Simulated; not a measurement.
# Charge state −1 of Fe_Al in AlN (F-43m)

How does the lattice of AlN (F-43m) respond to Fe_Al at charge −1, and which states lie at the filling edge? The model is a cell of 54 host atoms with 1 Al taken out and 1 Fe put in.

Method: plane-wave PAW DFT, r2SCAN; relaxation and single points of a defect supercell at fixed charge in a uniform background.

## Step 1: The structure

The cell holds 54 atoms: 26 Al, 27 N and 1 Fe. Cell: a = 9.269 Å, b = 9.269 Å, c = 9.269 Å, α = 60.0°, β = 60.0°, γ = 60.0°. It derives from AlN (space group F-43m). Nearest the centre at fractional (0.333, 0.667, 0.667): Fe35 at 0.00 Å, N34 at 1.89 Å, N30 at 1.89 Å, N18 at 1.89 Å, N36 at 1.89 Å, Al23 at 3.09 Å, Al31 at 3.09 Å, Al5 at 3.09 Å. The cell carries charge −1.

As a file:

```xyz
54
Lattice="0.0000 6.5542 6.5542 6.5542 0.0000 6.5542 6.5542 6.5542 0.0000" Properties=species:S:1:pos:R:3 pbc="T T T"
Al    0.0000    0.0000    0.0000
N     1.0924    1.0924    1.0924
Al    2.1847    2.1847    0.0000
N     3.2771    3.2771    1.0924
Al    4.3695    4.3695    0.0000
N     5.4618    5.4618    1.0924
Al    2.1847    0.0000    2.1847
N     3.2771    1.0924    3.2771
Al    4.3695    2.1847    2.1847
N     5.4618    3.2771    3.2771
Al    6.5542    4.3695    2.1847
N     7.6466    5.4618    3.2771
Al    4.3695    0.0000    4.3695
N     5.4618    1.0924    5.4618
Al    6.5542    2.1847    4.3695
N     7.6466    3.2771    5.4618
Al    8.7389    4.3695    4.3695
N     9.8313    5.4618    5.4618
Al    0.0000    2.1847    2.1847
N     1.0924    3.2771    3.2771
Al    2.1847    4.3695    2.1847
N     3.2771    5.4618    3.2771
Al    4.3695    6.5542    2.1847
N     5.4618    7.6466    3.2771
Al    2.1847    2.1847    4.3695
N     3.2771    3.2771    5.4618
Al    4.3695    4.3695    4.3695
N     5.4618    5.4618    5.4618
Al    6.5542    6.5542    4.3695
N     7.6466    7.6466    5.4618
Al    4.3695    2.1847    6.5542
N     5.4618    3.2771    7.6466
Al    6.5542    4.3695    6.5542
N     7.6466    5.4618    7.6466
Fe    8.7389    6.5542    6.5542
N     9.8313    7.6466    7.6466
Al    0.0000    4.3695    4.3695
N     1.0924    5.4618    5.4618
Al    2.1847    6.5542    4.3695
N     3.2771    7.6466    5.4618
Al    4.3695    8.7389    4.3695
N     5.4618    9.8313    5.4618
Al    2.1847    4.3695    6.5542
N     3.2771    5.4618    7.6466
Al    4.3695    6.5542    6.5542
N     5.4618    7.6466    7.6466
Al    6.5542    8.7389    6.5542
N     7.6466    9.8313    7.6466
Al    4.3695    4.3695    8.7389
N     5.4618    5.4618    9.8313
Al    6.5542    6.5542    8.7389
N     7.6466    7.6466    9.8313
Al    8.7389    8.7389    8.7389
N     9.8313    9.8313    9.8313
```

Known beforehand: the electronic dielectric constant, 4.64, and the static one, 8.51, computed on the host (DFPT, PBEsol, on the r2SCAN cell), and a cell off the functional's own equilibrium shifts the ionic part.

The cell's shortest repeat is 9.3 Å.

The run is spin-polarised, with the moment locked to 2 μB.

## Step 2: Relaxation, r2SCAN

Random displacements of about 0.05 Å break the site symmetry at the start, so that the relaxation can reach a distorted minimum if there is one. Forces are taken at one point at (¼, ¼, ¼). The cell holds 1 electron more than the neutral one, with a uniform background that keeps it neutral on the whole. The moment is locked at 2 μB to get this spin state; other moments, where tried, are runs of their own.

qm1_M2.relax/input.yaml

```yaml
crystal:
  lattice:
    - [0.0, 6.55418986, 6.55418986]
    - [6.55418986, 0.0, 6.55418986]
    - [6.55418986, 6.55418986, 0.0]
  atoms:
    - { symbol: Al, position: [0.0, 0.0, 0.0] }
    - { symbol: "N", position: [0.08333333, 0.08333333, 0.08333333] }
    - { symbol: Al, position: [0.0, 0.0, 0.33333333] }
    - { symbol: "N", position: [0.08333333, 0.08333333, 0.41666667] }
    - { symbol: Al, position: [0.0, 0.0, 0.66666667] }
    - { symbol: "N", position: [0.08333333, 0.08333333, 0.75] }
    - { symbol: Al, position: [0.0, 0.33333333, 0.0] }
    - { symbol: "N", position: [0.08333333, 0.41666667, 0.08333333] }
    - { symbol: Al, position: [0.0, 0.33333333, 0.33333333] }
    - { symbol: "N", position: [0.08333333, 0.41666667, 0.41666667] }
    - { symbol: Al, position: [0.0, 0.33333333, 0.66666667] }
    - { symbol: "N", position: [0.08333333, 0.41666667, 0.75] }
    - { symbol: Al, position: [0.0, 0.66666667, 0.0] }
    - { symbol: "N", position: [0.08333333, 0.75, 0.08333333] }
    - { symbol: Al, position: [0.0, 0.66666667, 0.33333333] }
    - { symbol: "N", position: [0.08333333, 0.75, 0.41666667] }
    - { symbol: Al, position: [0.0, 0.66666667, 0.66666667] }
    - { symbol: "N", position: [0.08333333, 0.75, 0.75] }
    - { symbol: Al, position: [0.33333333, 0.0, 0.0] }
    - { symbol: "N", position: [0.41666667, 0.08333333, 0.08333333] }
    - { symbol: Al, position: [0.33333333, 0.0, 0.33333333] }
    - { symbol: "N", position: [0.41666667, 0.08333333, 0.41666667] }
    - { symbol: Al, position: [0.33333333, 0.0, 0.66666667] }
    - { symbol: "N", position: [0.41666667, 0.08333333, 0.75] }
    - { symbol: Al, position: [0.33333333, 0.33333333, 0.0] }
    - { symbol: "N", position: [0.41666667, 0.41666667, 0.08333333] }
    - { symbol: Al, position: [0.33333333, 0.33333333, 0.33333333] }
    - { symbol: "N", position: [0.41666667, 0.41666667, 0.41666667] }
    - { symbol: Al, position: [0.33333333, 0.33333333, 0.66666667] }
    - { symbol: "N", position: [0.41666667, 0.41666667, 0.75] }
    - { symbol: Al, position: [0.33333333, 0.66666667, 0.0] }
    - { symbol: "N", position: [0.41666667, 0.75, 0.08333333] }
    - { symbol: Al, position: [0.33333333, 0.66666667, 0.33333333] }
    - { symbol: "N", position: [0.41666667, 0.75, 0.41666667] }
    - { symbol: Fe, position: [0.33333333, 0.66666667, 0.66666667], spin: 2.0 }
    - { symbol: "N", position: [0.41666667, 0.75, 0.75] }
    - { symbol: Al, position: [0.66666667, 0.0, 0.0] }
    - { symbol: "N", position: [0.75, 0.08333333, 0.08333333] }
    - { symbol: Al, position: [0.66666667, 0.0, 0.33333333] }
    - { symbol: "N", position: [0.75, 0.08333333, 0.41666667] }
    - { symbol: Al, position: [0.66666667, 0.0, 0.66666667] }
    - { symbol: "N", position: [0.75, 0.08333333, 0.75] }
    - { symbol: Al, position: [0.66666667, 0.33333333, 0.0] }
    - { symbol: "N", position: [0.75, 0.41666667, 0.08333333] }
    - { symbol: Al, position: [0.66666667, 0.33333333, 0.33333333] }
    - { symbol: "N", position: [0.75, 0.41666667, 0.41666667] }
    - { symbol: Al, position: [0.66666667, 0.33333333, 0.66666667] }
    - { symbol: "N", position: [0.75, 0.41666667, 0.75] }
    - { symbol: Al, position: [0.66666667, 0.66666667, 0.0] }
    - { symbol: "N", position: [0.75, 0.75, 0.08333333] }
    - { symbol: Al, position: [0.66666667, 0.66666667, 0.33333333] }
    - { symbol: "N", position: [0.75, 0.75, 0.41666667] }
    - { symbol: Al, position: [0.66666667, 0.66666667, 0.66666667] }
    - { symbol: "N", position: [0.75, 0.75, 0.75] }
  host:
    repeats: [3, 3, 3]
    atoms:
      - { symbol: Al, position: [0.0, 0.0, 0.0] }
      - { symbol: "N", position: [0.25, 0.25, 0.25] }
total_charge: -1
basis:
  ecutwfc: 500
  xc_grid: 2
hamiltonian:
  xc: r2scan
  pseudopotentials: { kind: paw, paw: { folder: soft_1 } }
kpoints:
  mp_grid: { grid: [1, 1, 1], shift: [0.25, 0.25, 0.25] }
magnetization:
  spin_polarized: true
  initial_magnetization: 2
  spin_locking: { lock_magnetization: hard }
scf:
  occupations: { method: fixed }
  max_iter: 100
output:
  forces: true
  charged_corrections:
    epsilon: 4.64
    static_epsilon: 8.51
    defect_position: [0.333333, 0.666667, 0.666667]
relax:
  f_tol: 0.02
  max_steps: 80
  random_displacement: { amplitude: 0.05, seed: 7957 }
checkpoint:
  write: "../qm1_M2.relax.run"
  compress: false
  write_wavefunctions: true
  write_every: 100000
```

Command:

```bash
> dft run input.yaml --threads 4 --pin off --max-ram 7536MiB --backend cpu --events-out ev --progress --plain --runs-dir out
```

Numbers of over 12 decimals in the logs are rounded to 6 here.

The log of the run:

```text
[... repeated set-up lines and file paths are left out, and long positions are rounded to six places ...]
Warning: This run holds its total moment fixed (magnetization.spin_locking.lock_magnetization: hard) and mixes its density by anderson or broyden (scf.mixing.algorithm, typed or taken by auto). [...]
Engine: dft, aarch64-unknown-linux-gnu
Pseudopotentials: kind: paw
Pseudopotential: Al, paw, valence charge 3, recommended cutoff 500 eV (meta_gga), soft_1/Al.paw
Pseudopotential: N, paw, valence charge 5, recommended cutoff 500 eV (meta_gga), soft_1/N.paw
Pseudopotential: Fe, paw, valence charge 16, recommended cutoff 500 eV (meta_gga), soft_1/Fe.paw
Functional definition: r2SCAN
  parameter k0 = 0.174
  parameter k1 = 0.065
  parameter a1 = 4.9479
  exchange = r2scan_x(k0 = k0, k1 = k1, a1 = a1)
  correlation = r2scan_c
Crystal: 54 atoms, lattice volume = 563.102 Å³
Basis set: ecut = 500 eV, 14331 PW (Γ), exchange–correlation on 144×144×144 points (8 copies of the dense FFT grid, shifted against one another)
Bands: 170, of which v1, the nominal top of the filled ones, is band 115 counted from 1 (114 counted from 0)
Symmetry: 1 space group operations
k-points: 1
Non-local potential: Al, projectors of the file, l = 0: 2, l = 1: 2, l = 2: 1
Non-local potential: N, projectors of the file, l = 0: 2, l = 1: 2, l = 2: 1
Non-local potential: Fe, projectors of the file, l = 0: 3, l = 1: 2, l = 2: 3, l = 3: 1
PAW form: soft (Blöchl's): semilocal exchange-correlation on the pseudo side does not see the compensation charge
PAW frozen core: Al, regenerated for the run's functional (the file was generated under x = pbe(κ = 0.804, μ = 0.219515), c = pbe(β = 0.066725))
PAW frozen core: N, regenerated for the run's functional (the file was generated under x = pbe(κ = 0.804, μ = 0.219515), c = pbe(β = 0.066725))
PAW frozen core: Fe, regenerated for the run's functional (the file was generated under x = pbe(κ = 0.804, μ = 0.219515), c = pbe(β = 0.066725))
PAW one-centre angular grid: Al, 302 points (default); XC on 160 Gauss nodes
PAW one-centre angular grid: N, 302 points (default); XC on 160 Gauss nodes
PAW one-centre angular grid: Fe, 590 points (default); XC on 160 Gauss nodes
Initial density: superposition of atomic densities (chi_scale 0.1, normalization cell, long waves kept (reshape's long-wave potential 0.23 eV rms))
Starting moments: Σ|m| = 2 μB on 1 of 54 sites
Initial wavefunctions: pseudopotential atomic-orbital guess
Functional: x = r2scan, c = r2scan; τ floored in thin density (d = 2e-4 eV/Å³)
SCF iter   1: F=—  HF=-29024.460008 eV  |F-HF|=—  |Δ(HF+E_count)|=         —  Δρ=7.95e-2 (↑7.19e-2 ↓7.95e-2)  dr2=1.62e2  dr2_τ=3.43e0  dr2_m=5.47e-1  M=2.000 μB ∫|m|=2.172 μB  β_m=1.20  ethr=3.10e-3  ⟨swp⟩=5.0  Hψ=1065  notcnv=0  defer=104
preconditioner: auto → Resta (q_TF=auto, 2.350 Å⁻¹)  ε∞=3.4  [insulator: Δε(μ)=0.187 eV  Ē_g=15.008 eV  n_scr=136 (ndim 8)  ℏωp=23.3 eV  f_vac=0.000  ε∞_Penn≈3.4]
spin=Collinear: Resta preconditioning applied to the charge; magnetization (m = ρ↑ − ρ↓) channel mixes plain (no charge-response kernel on spin).
SCF iter   2: F=—  HF=-28998.329576 eV  |F-HF|=—  |Δ(HF+E_count)|=    2.61e1  Δρ=4.64e-2 (↑4.10e-2 ↓4.64e-2)  dr2=4.46e1  dr2_τ=3.28e-1  dr2_m=2.80e-1  M=2.000 μB ∫|m|=2.452 μB  β_m=1.20  ethr=3.10e-3  ⟨swp⟩=4.0  Hψ=619  notcnv=0  defer=102  κ⁻¹=1.0e0(r=1)
SCF iter   3: F=—  HF=-28994.705714 eV  |F-HF|=—  |Δ(HF+E_count)|=    3.62e0  Δρ=2.76e-2 (↑2.59e-2 ↓2.76e-2)  dr2=1.88e1  dr2_τ=1.17e-1  dr2_m=3.92e-2  M=2.000 μB ∫|m|=2.254 μB  β_m=1.20  ethr=3.10e-3  ⟨swp⟩=3.0  Hψ=602  notcnv=0  defer=103  κ⁻¹=1.3e-1(r=2)
SCF iter   4: F=—  HF=-28993.759249 eV  |F-HF|=—  |Δ(HF+E_count)|=   9.46e-1  Δρ=1.51e-2 (↑1.51e-2 ↓1.49e-2)  dr2=2.65e0  dr2_τ=3.86e-2  dr2_m=2.17e-2  M=2.000 μB ∫|m|=2.246 μB  β_m=1.20  ethr=3.10e-3  ⟨swp⟩=2.0  Hψ=514  notcnv=0  defer=99  κ⁻¹=8.7e-3(r=3)
SCF iter   5: F=—  HF=-28994.166464 eV  |F-HF|=—  |Δ(HF+E_count)|=   4.07e-1  Δρ=8.75e-3 (↑8.41e-3 ↓8.75e-3)  dr2=8.31e-1  dr2_τ=1.21e-2  dr2_m=6.34e-3  M=2.000 μB ∫|m|=2.232 μB  β_m=1.20  ethr=1.15e-3  ⟨swp⟩=2.0  Hψ=367  notcnv=0  defer=101  κ⁻¹=2.3e-3(r=4)
SCF iter   6: F=—  HF=-28994.284457 eV  |F-HF|=—  |Δ(HF+E_count)|=   1.18e-1  Δρ=1.82e-3 (↑1.82e-3 ↓1.60e-3)  dr2=4.97e-2  dr2_τ=7.54e-4  dr2_m=1.24e-3  M=2.000 μB ∫|m|=2.217 μB  β_m=1.20  ethr=3.61e-4  ⟨swp⟩=2.5  Hψ=260  notcnv=0  defer=103  κ⁻¹=3.4e-4(r=5)
SCF iter   7: F=—  HF=-28994.295700 eV  |F-HF|=—  |Δ(HF+E_count)|=   1.12e-2  Δρ=1.26e-3 (↑1.26e-3 ↓1.13e-3)  dr2=1.75e-2  dr2_τ=2.33e-4  dr2_m=1.27e-3  M=2.000 μB ∫|m|=2.218 μB  β_m=1.20  ethr=2.16e-5  ⟨swp⟩=2.5  Hψ=477  notcnv=0  defer=106  κ⁻¹=1.4e-5(r=6)
SCF iter   8: F=—  HF=-28994.309840 eV  |F-HF|=—  |Δ(HF+E_count)|=   1.41e-2  Δρ=1.02e-3 (↑1.02e-3 ↓8.36e-4)  dr2=3.40e-3  dr2_τ=9.61e-5  dr2_m=2.40e-3  M=2.000 μB ∫|m|=2.251 μB  β_m=1.20  ethr=7.63e-6  ⟨swp⟩=3.5  Hψ=485  notcnv=0  defer=106  κ⁻¹=3.7e-6(r=7)
SCF iter   9: F=—  HF=-28994.321964 eV  |F-HF|=—  |Δ(HF+E_count)|=   1.21e-2  Δρ=1.06e-3 (↑1.06e-3 ↓9.17e-4)  dr2=3.22e-3  dr2_τ=9.54e-5  dr2_m=2.56e-3  M=2.000 μB ∫|m|=2.281 μB  β_m=1.20  ethr=1.48e-6  ⟨swp⟩=2.0  Hψ=590  notcnv=0  defer=106  κ⁻¹=9.0e-7(r=8)
[...]
relax step   6: F+E_penalty+E_count = -28996.61202126 eV  Δ(F+E_penalty+E_count) = -1.092e-4 eV  max|allowed force component| = 2.540e-2 eV/Å  Δτ_max = 0.0065 Å  (14 SCF iters, accepted)
[...]
relax step   7: F+E_penalty+E_count = -28996.61217294 eV  Δ(F+E_penalty+E_count) = -1.517e-4 eV  max|allowed force component| = 4.254e-3 eV/Å  Δτ_max = 0.0015 Å  (8 SCF iters, accepted)
NSCF: frozen V_eff on 1 k-points
the band table was solved once a step of the walk had ended and its energy, with any forces and stress, was formed, with the checks that follow a solve (1933 applications of the Hamiltonian). They found nothing against the state; [...]
iter 1 solved again at ethr=1.09e-11 eV; its pass at ethr=3.10e-3 eV (dr2=2.52e-8 eV) is discarded
SCF iter   1: F=—  HF=-28996.612173 eV  |F-HF|=—  |Δ(HF+E_count)|=         —  Δρ=2.05e-6 (↑2.05e-6 ↓1.80e-6)  dr2=2.52e-8  dr2_τ=4.16e-10  dr2_m=2.15e-9  M=2.000 μB ∫|m|=2.478 μB  β_m=1.20  ethr=1.09e-11  ⟨swp⟩=1.0  Hψ=948  notcnv=0
SCF iter   2: F=-28996.612173 eV  HF=-28996.612173 eV  |F-HF|=8.77e-8  |Δ(HF+E_count)|=   4.52e-8  Δρ=1.76e-6 (↑1.76e-6 ↓1.51e-6)  dr2=1.70e-8  dr2_τ=2.77e-10  dr2_m=2.05e-9  M=2.000 μB ∫|m|=2.478 μB  ethr=1.09e-11  ⟨swp⟩=3.0  Hψ=808  notcnv=0
SCF 8 converged in 2 iterations: F = -28996.612173 eV  dr2 = 1.70e-8
NSCF: frozen V_eff on 1 k-points
the band table was solved once a step of the walk had ended and its energy, with any forces and stress, was formed, with the checks that follow a solve (1323 applications of the Hamiltonian). They found nothing against the state; [...]
SCF converged after 2 iterations
Stability not checked: this state was not tested for a lower state beside it, because the mixer in use, unlike msr1, does not test its closes by its own steps (another_mixer; see scf.mixing.algorithm and scf.lower_state_search)
Magnetization: 2.0000 μB (116.0000 up, 114.0000 down)
Absolute magnetization: 2.6189 μB (∫|ρ↑−ρ↓|, with the PAW one-centre terms)
Spin contamination: 0.7410 ħ² per cell (⟨S²⟩ above its minimum at these occupations)
Per-site moments (μB) at R_I (Å): [(6.050083534992509e-5, 0.778446), (1.5494026182724443e-5, 0.781112), (9.335005333721971e-5, 0.778537), [... 51 left out ...]
Free energy (F): -28996.612173 eV
Harris-Foulkes:  -28996.612173 eV  (|F-HF|=8.77e-8)
Internal energy: -28996.612173 eV  (E = F + TS)
E sigma→0 (E₀):  -28996.612173 eV
Fermi energy:    9.691877 (↑ 9.169934, ↓ 9.691877) eV
--- Per-component energies (eV) ---
  E_band       = -28.068289
  E_kinetic    = 4584.133247
  E_local      = -9718.507036  (includes V_loc(G=0)·N_el)
  E_nonlocal   = 1468.524498
  E_hartree    = 3893.543503
  E_xc         = -2676.885208
  E_vxc        = -3316.161086  (∫ρ·V_xc dr)
  E_paw        = -17258.079198  (= ΣΔE_a)
  E_vpaw       = -1012.874276  (= ΣTr[D̂ρ^β])
  E_aug_tail   = -0.001331  (compensation charges beyond the density's cutoff)
  E_vtau       = 179.730272  (kinetic-family band-sum trace: ∫τ·v_τ [+ j·A + Jᵃ·Aᵃ] dr)
  E_ewald      = -9286.690114
  E_core_change = -2.650534  (= ΣΔE_core)
  E_smearing   = -0.000000  (= −TS)
  E_closure    = 0.000000  (closes the sum)
  E_deformation_potential = -17.331051  (in the stress; not in F)
  Σ components = -28996.612173   (vs F -28996.612173, Δ=0.00e0)
--- Forces (eV/Å), atoms counted from 1 ---
  atom   1  Al     0.00348584     0.00036042     0.00060881
  atom   2  N     -0.00108815    -0.00158236     0.00025923
  [... 2 atoms left out ...]
  atom   5  Al    -0.00029141    -0.00095108     0.00156064
  [... 7 atoms left out ...]
  atom  13  Al    -0.00124556    -0.00138529    -0.00006533
  [... 4 atoms left out ...]
  atom  18  N     -0.00120530    -0.00052920     0.00048151
  [... 4 atoms left out ...]
  atom  23  Al    -0.00044736    -0.00228249     0.00261284
  [... 6 atoms left out ...]
  atom  30  N     -0.00060439     0.00168928    -0.00272201
  atom  31  Al     0.00021052     0.00240338    -0.00044771
  [... 2 atoms left out ...]
  atom  34  N     -0.00309383     0.00126110    -0.00098756
  atom  35  Fe     0.00190268    -0.00207575     0.00187893
  atom  36  N     -0.00259850     0.00036341    -0.00282926
  [... 16 atoms left out ...]
  atom  53  Al    -0.00044847     0.00263444     0.00191052
  [... 1 atom left out ...]
  max |Σ_I F_I| component: 5.97e-3 eV/Å
--- Charged-cell corrections in eV (Makov–Payne, q = -1.000 e, ε = 8.510) ---
  F (periodic)     = -28996.612173  (uncorrected; the corrections below are reported, never added to it)
  E_corr1          = +0.295917  (monopole, q²α_M/2εL)
  F Makov-Payne    = -28996.316256  (F + E_corr1; no measured alignment; for a localised charge, not one spread in a band: unchecked)
  no potential alignment in this run, which stands beside a crystal: run the host's input off dft write-host-input, and read the two finished runs by dft place-levels (neither reads a slab, a wire or a sheet, whose cell leaves a vacuum)
--- Band table (eV) ---
  k-point 0 ↑: bands = ["-81.2523", "-46.3680", "-46.2963", "-45.4059", [... 162 left out ...] "18.0796", "18.1012", "18.5058", "18.9063"]
  k-point 0 ↓: bands = ["-78.7441", "-44.2782", "-43.5877", "-42.8980", [... 162 left out ...] "18.1189", "18.1314", "18.5775", "18.9462"]
--- Relaxed structure (7 steps of the walk, 7 accepted, 0 SCFs on fresh bases) ---
  F+E_penalty+E_count = -28996.61217294 eV   max|allowed force component| = 4.254e-3 eV/Å
  atoms:
    - { symbol: Al, position: [0.001036, 0.000175, -0.001021] }
    - { symbol: N, position: [0.084090, 0.084203, 0.083001] }
    [... 2 atoms left out ...]
    - { symbol: Al, position: [0.000770, -0.001135, 0.667052] }
    [... 7 atoms left out ...]
    - { symbol: Al, position: [0.001144, 0.667827, -0.002146] }
    [... 4 atoms left out ...]
    - { symbol: N, position: [0.070504, 0.754372, 0.754407] }
    [... 4 atoms left out ...]
    - { symbol: Al, position: [0.334880, -0.000274, 0.666891] }
    [... 6 atoms left out ...]
    - { symbol: N, position: [0.421256, 0.404524, 0.753194] }
    - { symbol: Al, position: [0.334333, 0.668580, -0.001877] }
    [... 2 atoms left out ...]
    - { symbol: N, position: [0.422374, 0.754290, 0.402577] }
    - { symbol: Fe, position: [0.336133, 0.665234, 0.668396] }
    - { symbol: N, position: [0.423030, 0.756754, 0.755077] }
    [... 16 atoms left out ...]
    - { symbol: Al, position: [0.666078, 0.668605, 0.666352] }
    [... 1 atom left out ...]
```

The job ended after 3.6 min (4 threads of Arm Neoverse V2, shared host; peak memory 1.9 GiB).

Step by step:

| step | energy less that of the first step (eV) | largest force component (eV/Å) |
| --- | --- | --- |
| 1 | 0.0000 | 2.1052 |
| 2 | -1.4502 | 1.2546 |
| 3 | -2.1467 | 0.4010 |
| 4 | -2.1688 | 0.0658 |
| 5 | -2.1697 | 0.0304 |
| 6 | -2.1698 | 0.0254 |
| 7 | -2.1700 | 0.0043 |

The atoms that moved most (Å, from the sites as typed, ahead of the random displacement, the mean shift of all atoms taken out):

| atom | dx | dy | dz | length |
| --- | --- | --- | --- | --- |
| N36 | 0.076 | 0.073 | 0.076 | 0.130 |
| N18 | 0.056 | -0.057 | -0.065 | 0.103 |
| N34 | -0.066 | -0.057 | 0.055 | 0.103 |
| N30 | -0.060 | 0.049 | -0.060 | 0.098 |
| Fe35 | 0.001 | 0.028 | -0.001 | 0.028 |
| Al21 | -0.013 | 0.006 | -0.007 | 0.016 |
| Al5 | -0.006 | 0.006 | -0.012 | 0.015 |
| Al25 | -0.005 | -0.012 | 0.002 | 0.013 |

The largest force component ends at 0.0043 eV/Å, within the tolerance of 0.02 eV/Å. The energy fell by 2.17 eV, counted from the randomly displaced start.

Neighbours of Fe35 at the end:

```csv
atom,distance (Å)
N30,1.973
N36,2.006
N18,2.010
N34,2.012
Al25,3.060
Al47,3.061
Al31,3.064
Al53,3.065
Al13,3.080
Al51,3.082
Al23,3.088
Al29,3.088
Al5,3.101
Al21,3.101
Al17,3.103
Al33,3.104
```

(Part 1 of 2 ends here.)

[Logs are printed without paths, hosts, clocks, repeated set-up lines and the standing remarks that a program may print on its own settings, such as how far it seeks lower states.]

[Hosts, paths, dates, database ids (printed as entryN), source tags and the programs' standing remarks are cut or masked in the printed files.]

[A defect's name tells the site on which it was built; relaxed atoms can leave that site.]

[For some hosts the program warned that the k-mesh of the response run may be too coarse for force constants and the static dielectric constant; such warnings are not shown here.]
